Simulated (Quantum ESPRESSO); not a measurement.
# NiS2: which magnetic order is lowest, part 2 of 2

Wanted: the moments of NiS2 and the energy of each order that was tried.

Quantum ESPRESSO 7.5; PBE; plane waves with GBRV 1.5 PBE potentials, no spin-orbit coupling.

So far: Set-up; Start 1: ferro ++.

**3. Run 2, typed as antiferro +−**

File pw.in:

```
&CONTROL
  calculation = 'scf'
  prefix = 'pwscf'
  outdir = './tmp'
  pseudo_dir = './pseudo'
  disk_io = 'nowf'
/
&SYSTEM
  ibrav = 0
  celldm(1) = 8
  nat = 6
  ntyp = 3
  ecutwfc = 40
  ecutrho = 280
  nbnd = 40
  occupations = 'smearing'
  smearing = 'fd'
  degauss = 0.00734986
  nspin = 2
  starting_magnetization(1) = 0.1111
  starting_magnetization(2) = -0.1111
  starting_magnetization(3) = 0
/
&ELECTRONS
  conv_thr = 1.2d-08
  electron_maxstep = 150
  mixing_beta = 0.3
/
ATOMIC_SPECIES
Ni1    58.6934 ni_pbe_v1.4.uspp.F.UPF
Ni2    58.6934 ni_pbe_v1.4.uspp.F.UPF
S      32.0600 s_pbe_v1.4.uspp.F.UPF
CELL_PARAMETERS alat
   1.0894890490063    0.0000000000000    0.0000000000000
   0.0000000000000    0.8419251496861    0.0000000000000
  -0.0000235703414    0.0000000000000    1.3472329996193
ATOMIC_POSITIONS crystal
Ni1     0.5000000000    0.5000000000    0.5000000000
Ni2     0.0000000000    0.0000000000    0.0000000000
S       0.3205000900    0.5000000000    0.8900203700
S       0.1795053200    0.0000000000    0.3900307800
S       0.8204946800    0.0000000000    0.6099692200
S       0.6794999100    0.5000000000    0.1099796300
K_POINTS automatic
6 6 6 0 0 0
```

Started as:

```bash
OMP_NUM_THREADS=1 mpirun -n 2 pw.x -nk 2 -in pw.in > pw.out
```

Log:

```text
[banner, memory and clock lines left out]
Program PWSCF v.7.5 starts

     Message from routine setup:
     using ibrav=0 with symmetry is DISCOURAGED, use correct ibrav instead

     bravais-lattice index     =            0
     lattice parameter (alat)  =       8.0000  a.u.
     unit-cell volume          =     632.7163 (a.u.)^3
     number of atoms/cell      =            6
     number of atomic types    =            3
     number of electrons       =        60.00
     number of Kohn-Sham states=           40
     kinetic-energy cutoff     =      40.0000  Ry
     charge density cutoff     =     280.0000  Ry
     scf convergence threshold =      1.2E-08
     mixing beta               =       0.3000
     number of iterations used =            8  plain     mixing
     Exchange-correlation=  SLA  PW   PBX  PBC
                           (   1   4   3   4   0   0   0)

     celldm(1)=   8.000000  celldm(2)=   0.000000  celldm(3)=   0.000000
     celldm(4)=   0.000000  celldm(5)=   0.000000  celldm(6)=   0.000000

     crystal axes: (cart. coord. in units of alat)
               a(1) = (   1.089489   0.000000   0.000000 )
               a(2) = (   0.000000   0.841925   0.000000 )
               a(3) = (  -0.000024   0.000000   1.347233 )

     reciprocal axes: (cart. coord. in units 2 pi/alat)
               b(1) = (  0.917861 -0.000000  0.000016 )
               b(2) = (  0.000000  1.187754 -0.000000 )
               b(3) = (  0.000000  0.000000  0.742262 )

     PseudoPot. # 1 for Ni read from file:
     ni_pbe_v1.4.uspp.F.UPF
     Pseudo is Ultrasoft + core correction, Zval = 18.0

     PseudoPot. # 2 for Ni read from file:
     ni_pbe_v1.4.uspp.F.UPF
     Pseudo is Ultrasoft + core correction, Zval = 18.0

     PseudoPot. # 3 for S  read from file:
     s_pbe_v1.4.uspp.F.UPF
     Pseudo is Ultrasoft + core correction, Zval =  6.0

     atomic species   valence    mass     pseudopotential
     Ni1              18.00    58.69340     Ni( 1.00)
     Ni2              18.00    58.69340     Ni( 1.00)
     S                 6.00    32.06000     S ( 1.00)

     Starting magnetic structure
     atomic species   magnetization
     Ni1             0.111
     Ni2            -0.111
     S               0.000

      4 Sym. Ops., with inversion, found

   Cartesian axes

     site n.     atom                  positions (alat units)
         1        Ni1    tau(   1) = (   0.5447327   0.4209626   0.6736165  )
         2        Ni2    tau(   2) = (   0.0000000   0.0000000   0.0000000  )
         3        S      tau(   3) = (   0.3491604   0.4209626   1.1990648  )
         4        S      tau(   4) = (   0.1955599   0.0000000   0.5254623  )
         5        S      tau(   5) = (   0.8939056   0.0000000   0.8217707  )
         6        S      tau(   6) = (   0.7403051   0.4209626   0.1481682  )

     number of k points=    80  Fermi-Dirac smearing, width (Ry)=  0.0073
                       cart. coord. in units 2pi/alat
        k(    1) = (   0.0000000   0.0000000   0.0000000), wk =   0.0046296
        k(    2) = (   0.0000000   0.0000000   0.1237104), wk =   0.0092593
        k(    3) = (   0.0000000   0.0000000   0.2474207), wk =   0.0092593
        k(    4) = (   0.0000000   0.0000000  -0.3711311), wk =   0.0046296
        k(    5) = (   0.0000000   0.1979590   0.0000000), wk =   0.0092593
        [... 75 further k-points ...]

     Dense  grid:    50013 G-vectors     FFT dimensions: (  48,  36,  60)

     Smooth grid:    21643 G-vectors     FFT dimensions: (  36,  27,  45)

     Check: negative core charge=   -0.000007
     Generating pointlists ...
     new r_m :   0.2313 (alat units)  1.8502 (a.u.) for type    1
     new r_m :   0.2313 (alat units)  1.8502 (a.u.) for type    2
     new r_m :   0.2024 (alat units)  1.6193 (a.u.) for type    3

     Initial potential from superposition of free atoms

     starting charge      55.9999, renormalised to      60.0000
     Starting wfcs are   42 randomized atomic wfcs

     Self-consistent Calculation

     iteration #  1     ecut=    40.00 Ry     beta= 0.30
     Davidson diagonalization with overlap
     ethr =  1.00E-02,  avg # of iterations =  5.7

     total energy              =    -748.87496594 Ry
     estimated scf accuracy    <      93.13044904 Ry

     total magnetization       =    -0.00 Bohr mag/cell
     absolute magnetization    =     0.72 Bohr mag/cell

     iteration #  2     ecut=    40.00 Ry     beta= 0.30
     Davidson diagonalization with overlap
     ethr =  1.00E-02,  avg # of iterations =  3.0

     total energy              =    -783.62372712 Ry
     estimated scf accuracy    <      46.26353546 Ry

     total magnetization       =     0.00 Bohr mag/cell
     absolute magnetization    =     0.20 Bohr mag/cell

     [... further iterations left out ...]

     iteration # 28     ecut=    40.00 Ry     beta= 0.30
     Davidson diagonalization with overlap
     ethr =  5.26E-11,  avg # of iterations =  4.9

     total energy              =    -783.05327838 Ry
     estimated scf accuracy    <       0.00000002 Ry

     total magnetization       =    -0.00 Bohr mag/cell
     absolute magnetization    =     0.01 Bohr mag/cell

     iteration # 29     ecut=    40.00 Ry     beta= 0.30
     Davidson diagonalization with overlap
     ethr =  3.77E-11,  avg # of iterations =  4.0

     Magnetic moment per site  (integrated on atomic sphere of radius R)
     atom   1 (R=0.231)  charge= 16.3826  magn=  0.0027
     atom   2 (R=0.231)  charge= 16.3826  magn= -0.0051
     atom   3 (R=0.202)  charge=  3.1009  magn= -0.0002
     atom   4 (R=0.202)  charge=  3.1009  magn= -0.0000
     atom   5 (R=0.202)  charge=  3.1009  magn= -0.0000
     atom   6 (R=0.202)  charge=  3.1009  magn= -0.0002

     End of self-consistent calculation

     Number of k-points >= 100: set verbosity='high' to print the bands.

     the Fermi energy is    10.4032 ev

!    total energy              =    -783.05327947 Ry
     estimated scf accuracy    <          2.9E-09 Ry
     smearing contrib. (-TS)   =      -0.01128048 Ry
     internal energy E=F+TS    =    -783.04199900 Ry

     The total energy is F=E-TS. E is the sum of the following terms:
     one-electron contribution =    -581.93250098 Ry
     hartree contribution      =     319.00403612 Ry
     xc contribution           =    -104.91507103 Ry
     ewald contribution        =    -415.19846310 Ry

     total magnetization       =    -0.00 Bohr mag/cell
     absolute magnetization    =     0.01 Bohr mag/cell

     convergence has been achieved in  29 iterations
```

It took 6.8 min on 2 MPI ranks of Arm Neoverse V2, shared host; peak memory 0.58 GiB.

Spin moment in the atom's sphere by atom:

```
atom  spin moment in the atom's sphere (μB)
 Ni1                                 0.0027
 Ni2                                -0.0051
  S3                                -0.0002
  S4                                 0.0000
  S5                                 0.0000
  S6                                -0.0002
```

Numbers from this step:

```
smearing term TS       : 0.1535 eV
magnetization          : 0 μB
absolute magnetization : 0.01 μB
final state            : non-magnetic
```

**4. Run 3 (no spin polarisation)**

pw.in: that of step 3 with these lines changed.

```diff
@@ -11,3 +11,3 @@
   nat = 6
-  ntyp = 3
+  ntyp = 2
   ecutwfc = 40
@@ -18,6 +18,2 @@
   degauss = 0.00734986
-  nspin = 2
-  starting_magnetization(1) = 0.1111
-  starting_magnetization(2) = -0.1111
-  starting_magnetization(3) = 0
 /
@@ -29,4 +25,3 @@
 ATOMIC_SPECIES
-Ni1    58.6934 ni_pbe_v1.4.uspp.F.UPF
-Ni2    58.6934 ni_pbe_v1.4.uspp.F.UPF
+Ni     58.6934 ni_pbe_v1.4.uspp.F.UPF
 S      32.0600 s_pbe_v1.4.uspp.F.UPF
@@ -37,4 +32,4 @@
 ATOMIC_POSITIONS crystal
-Ni1     0.5000000000    0.5000000000    0.5000000000
-Ni2     0.0000000000    0.0000000000    0.0000000000
+Ni      0.5000000000    0.5000000000    0.5000000000
+Ni      0.0000000000    0.0000000000    0.0000000000
 S       0.3205000900    0.5000000000    0.8900203700
```

Log:

```text
     [... lines left out ...]
Program PWSCF v.7.5 starts
     [... lines left out ...]
     number of atoms/cell      =            6
     [... lines left out ...]
     number of electrons       =        60.00
     number of Kohn-Sham states=           40
     kinetic-energy cutoff     =      40.0000  Ry
     charge density cutoff     =     280.0000  Ry
     scf convergence threshold =      1.2E-08
     [... lines left out ...]
      4 Sym. Ops., with inversion, found
     [... lines left out ...]
     number of k points=    80  Fermi-Dirac smearing, width (Ry)=  0.0073
     [... lines left out ...]
     iteration # 19     ecut=    40.00 Ry     beta= 0.30
     [... lines left out ...]
     the Fermi energy is    10.4032 ev
!    total energy              =    -783.05328636 Ry
     estimated scf accuracy    <          1.8E-10 Ry
     smearing contrib. (-TS)   =      -0.01128054 Ry
     [... lines left out ...]
     convergence has been achieved in  19 iterations
```

The job ended after 2.2 min (2 MPI ranks; peak memory 0.42 GiB; 4.3 min of CPU time).

Read from the output:

```yaml
smearing_term_ts: 0.1535 eV
final_state: non-magnetic (no spin polarisation)
```

**5. Energies of the orders**

An order is kept where moments of 0.15 μB or more survive with the typed signs; meshes match where a doubled cell samples the same k points as the first cell.

Orders:

| start | final state | typed order kept | energy over the lowest (meV a seeded atom) | largest site moment (μB) | net moment (μB a cell of the first run) | mesh matched | CPU time (s) |
| --- | --- | --- | --- | --- | --- | --- | --- |
| ferro ++ | non-magnetic | no | 0.0467 | 0 | 0 | yes | 773.1 |
| antiferro +- | non-magnetic | no | 0.04688 | 0.005111 | 0.003002 | yes | 818.1 |
| no spin polarisation | non-magnetic | - | 0 | 0 | 0 | yes | 257.9 |

**6. Outcome**

| Quantity | Value |
| --- | --- |
| lowest state found | non-magnetic (from ferro ++, antiferro +- and no spin polarisation) |
| largest site moment | 0 μB |

What this shows: The lowest state carries no moment, and no start kept one. Only these 3 starts were compared; other wavevectors, canted and longer-period orders were not. Energies are free energies at an electronic temperature of 1160 K, which lowers moments and differences where the moments are itinerant. No Hubbard term acts here. In such compounds local and semilocal functionals without one often delocalise the d electrons, and can shrink or lose moments and miss the size, sign and order of the couplings.

[Logs and program files are shortened in this print: banners, set-up blocks, solver, clock and traceback lines can be left out without a mark of their own.]

[Logs are printed without paths, hosts, clocks, repeated set-up lines and the standing remarks that a program may print on its own settings, such as how far it seeks lower states.]

[Hosts, paths, dates, database ids (printed as entryN), source tags and the programs' standing remarks are cut or masked in the printed files.]

[Where a cell is said to come from a database of computed structures, the database is the Materials Project.]
